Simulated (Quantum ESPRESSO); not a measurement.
# BaO (Fm-3m): phonons by level of theory, part 3 of 3

Aim: how far do the phonons of BaO (Fm-3m) hang on the functional and the potentials?

Quantum ESPRESSO 7.5; DFT LDA, scalar-relativistic, plane waves, PseudoDojo norm-conserving pseudopotentials.

So far, mean static dielectric tensor (ions relaxed, fixed cell): step 6 (zone-centre analysis) 73.6; step 11 (PBE PseudoDojo norm-conserving, cell volume +7.8 %) 91.2; step 17 (PBE D3(BJ) GBRV ultrasoft, cell volume +5.4 %, cutoff 45 Ry) 63.2; step 22 (Wu-Cohen GBRV ultrasoft, cell volume +3.5 %, cutoff 45 Ry) 69.4; step 27 (vdW-DF-cx GBRV ultrasoft, cell volume +3.9 %, cutoff 45 Ry) 54.5.

The database entry behind the starting cell differs from later determinations by our own check (about 0.7 % short), so it need not match the best structure at ambient conditions.

### 29. Relaxation, LDA, JTH PAW (continued)

Relaxation path:

```
step  energy less that of the first step (eV)  largest force (eV/Å)  pressure (GPa)  volume (Å³)
   1                                   0.0000                0.0000            0.59        40.52
   2                                  -0.0004                0.0000            0.33        40.64
   3                                  -0.0005                0.0000            0.04        40.77
   4                                  -0.0005                0.0000            0.00        40.79
   5                                  -0.0005                0.0000            0.00        40.79
   6                                  -0.0009                0.0000            0.00        40.79
```

```
conventional cell, symmetrised  before  after  change
                         a (Å)   5.452  5.464  +0.2 %
                         b (Å)   5.452  5.464  +0.2 %
                         c (Å)   5.452  5.464  +0.2 %
              volume (Å³/atom)   20.26  20.40  +0.7 %
```

The relaxed structure:

```cif
data_structure
_symmetry_space_group_name_H-M 'P 1'
_symmetry_Int_Tables_number 1
_cell_length_a 3.8640
_cell_length_b 3.8640
_cell_length_c 3.8640
_cell_angle_alpha 60.000
_cell_angle_beta 60.000
_cell_angle_gamma 60.000
_cell_volume 40.79
loop_
_atom_site_label
_atom_site_type_symbol
_atom_site_fract_x
_atom_site_fract_y
_atom_site_fract_z
_atom_site_occupancy
Ba1 Ba 0.00000 0.00000 0.00000 1
O2 O 0.50000 0.50000 0.50000 1
```

Numbers from this step:

- volume per atom: 20.40 Å³
- pressure: 0.004 GPa
- gap on the k-mesh: 1.706 eV

The volume changes by +0.7 % from the cell with which this run began.

### 30. Self-consistent run for the response, LDA, JTH PAW

scf.in reads:

```
&control
   calculation = 'scf'
   prefix = 'x'
   outdir = './tmp'
   pseudo_dir = './pseudo'
   tprnfor = .true.
   tstress = .true.
/
&system
   ibrav = 2
   celldm(1) = 10.32632456
   nat = 2
   ntyp = 2
   ecutwfc = 50.0
   ecutrho = 250.0
   occupations = 'fixed'
   nbnd = 10
/
&electrons
   conv_thr = 1.0d-12
   mixing_beta = 0.7
   electron_maxstep = 100
/
ATOMIC_SPECIES
 Ba    137.3270  Ba.upf
 O      15.9990  O.upf
ATOMIC_POSITIONS crystal
 Ba     0.000000000   0.000000000   0.000000000
 O      0.500000000   0.500000000   0.500000000
K_POINTS automatic
 12 12 12 0 0 0
```

Started as:

```bash
$ OMP_NUM_THREADS=1 mpirun -n 4 pw.x -nk 4 -in scf.in > scf.out
```

Run time: 11 s. Hardware: 4 MPI ranks of Arm Neoverse V1, shared host; 43 s of CPU time.

Read from the output:

| Property | Result |
| --- | --- |
| pressure | 0.037 GPa |

### 31. Zone-centre response, LDA, JTH PAW

It starts from a fresh copy of the ground state of step 30.

ph.in reads:

```
phonons
&inputph
   prefix = 'x'
   outdir = './tmp'
   fildyn = 'g.dyn'
   tr2_ph = 1.0d-18
   epsil = .true.
/
0.000000000000 0.000000000000 0.000000000000
```

Started as:

```bash
$ OMP_NUM_THREADS=1 mpirun -n 4 ph.x -nk 4 -in ph.in > ph.out
```

Elapsed: 2.5 min, on 4 MPI ranks; 10 min of CPU time.

Numbers from this step:

| Quantity | Value |
| --- | --- |
| miss of the charge sum rule | 0.001330 e |
| largest acoustic frequency at the zone centre before the sum rule | -0.56 cm⁻¹ |
| highest optical zone-centre mode (no LO-TO term) | 109.1 cm⁻¹ |
| lowest optical zone-centre mode | 109.1 cm⁻¹ |
| mean high-frequency dielectric constant | 4.365 |
| largest Born charge in size (third of the trace) | 2.794 e |

Born charge (rows field, columns displacement), before the sum rule (e), principal values of the symmetric part by kind of site:

```
atom  atoms with these values    low  middle   high   mean
 Ba1                        1   2.79    2.79   2.79   2.79
  O2                        1  -2.79   -2.79  -2.79  -2.79
```

In full for Ba1:

```
2.79 0.00 0.00
0.00 2.79 0.00
0.00 0.00 2.79
```

The acoustic modes at Γ come out as far as 0.6 cm⁻¹ from zero, where they should vanish, a small numerical error; the Born charges miss their sum rule by 0.0013 e, which is good.

### 32. Zone-centre analysis, LDA, JTH PAW

dynmat.in reads:

```
&input
   fildyn = 'g.dyn'
   asr = 'simple'
   fileig = 'dynmat.eig'
   lperm = .true.
/
```

Started as:

```bash
$ dynmat.x -in dynmat.in > dynmat.out
```

Wall time 0.46 s (1 thread).

Read from the output:

* mean static dielectric constant: 59.54

Unit eigenvectors of the mass-weighted matrix after the sum rule; no LO-TO term. Modes at Γ, with each element's share of the kinetic energy:

```
mode  frequency (cm⁻¹)  symmetry  Ba %  O %
   1               0.0  acoustic    90   10
   2               0.0  acoustic    90   10
   3               0.0  acoustic    90   10
   4             109.1       T1u    10   90
   5             109.1       T1u    10   90
   6             109.1       T1u    10   90
```

With LDA and JTH PAW the highest optical mode lies at 109 cm⁻¹, +11.5 % from the first level, in a cell 0.7 % larger.

### 33. All levels side by side

Simple sum rule. Levels:

```
  functional                  potentials  ecutwfc (Ry)    k mesh  volume (Å³/atom)  pressure (GPa)  gap (eV)  optical mode 1 (cm⁻¹)  optical mode 2 (cm⁻¹)  optical mode 3 (cm⁻¹)  mean ε∞  CPU time (s)
         LDA  PseudoDojo norm-conserving            84  12x12x12             20.26           -0.02     1.698                  97.84                  97.84                  97.84    4.328          1421
         PBE  PseudoDojo norm-conserving            84  12x12x12             21.84           -0.01       2.1                  82.06                  82.06                  82.06    4.214          1457
  PBE+D3(BJ)              GBRV ultrasoft            45  12x12x12             21.35            0.05     2.059                  101.9                  101.9                  101.9     4.21         448.6
Wu-Cohen GGA              GBRV ultrasoft            45  12x12x12             20.96            0.04     1.868                  98.61                  98.61                  98.61    4.311         440.8
   vdW-DF-cx              GBRV ultrasoft            45  12x12x12             21.05            0.05     1.965                  111.7                  111.7                  111.7    4.247         683.9
         LDA                     JTH PAW            50  12x12x12              20.4            0.04     1.706                  109.1                  109.1                  109.1    4.365           645
```

### 34. Outcome

| Quantity | Value |
| --- | --- |
| space group after relaxation | Fm-3m |
| volume per atom | 20.3 Å³ |
| gap on the k-mesh | 1.70 eV |
| highest optical zone-centre mode (no LO-TO term) | 97.8 cm⁻¹ |
| highest mode moved by the LO-TO term | 403.3 cm⁻¹ |
| mean high-frequency dielectric constant | 4.33 |
| largest Born charge in size (third of the trace) | 2.80 e |
| mean static dielectric constant | 73.6 |
| imaginary optical modes at the zone centre, first level (no q mesh in this session) | none |
| highest listed optical mode, LDA with PseudoDojo NC | 97.84 cm⁻¹ |
| highest listed optical mode, PBE with PseudoDojo NC | 82.06 cm⁻¹ |
| highest listed optical mode, PBE+D3(BJ) with GBRV ultrasoft | 101.9 cm⁻¹ |
| highest listed optical mode, Wu-Cohen GGA with GBRV ultrasoft | 98.61 cm⁻¹ |
| highest listed optical mode, vdW-DF-cx with GBRV ultrasoft | 111.7 cm⁻¹ |
| highest listed optical mode, LDA with JTH PAW | 109.1 cm⁻¹ |

What this shows: Counted from their means, the levels span 7.6 % in volume and 29.6 % in the highest listed mode. At the LDA level the optical modes of BaO (Fm-3m) at the zone centre (no LO-TO term) lie at 98 cm⁻¹. Along the directions run, the highest mode that the macroscopic field moves lies at 403 cm⁻¹. Lattice motion raises the mean dielectric constant from 4.328 to 73.56. The Born charge of O is -2.796 e against a formal charge of -2: displacements drive charge along the bonds, a mark of mixed ionic and covalent bonding and of large LO-TO splittings. The Lyddane-Sachs-Teller relation holds: (ωLO/ωTO)² is 16.99 and ε₀/ε∞ is 17.00. These are harmonic frequencies at zero temperature: anharmonic shifts and linewidths and thermal expansion are left out. Spin-orbit coupling is left out, which can matter for the heavy elements here. The published file for Ba has no f projectors, which tends to make oxide cells too large.

[Host names and launcher messages were left out of these logs when they were recorded.]

[Logs are printed without paths, hosts, clocks, repeated set-up lines and the standing remarks that a program may print on its own settings, such as how far it seeks lower states.]

[Hosts, paths, dates, database ids (printed as entryN), source tags and the programs' standing remarks are cut or masked in the printed files.]
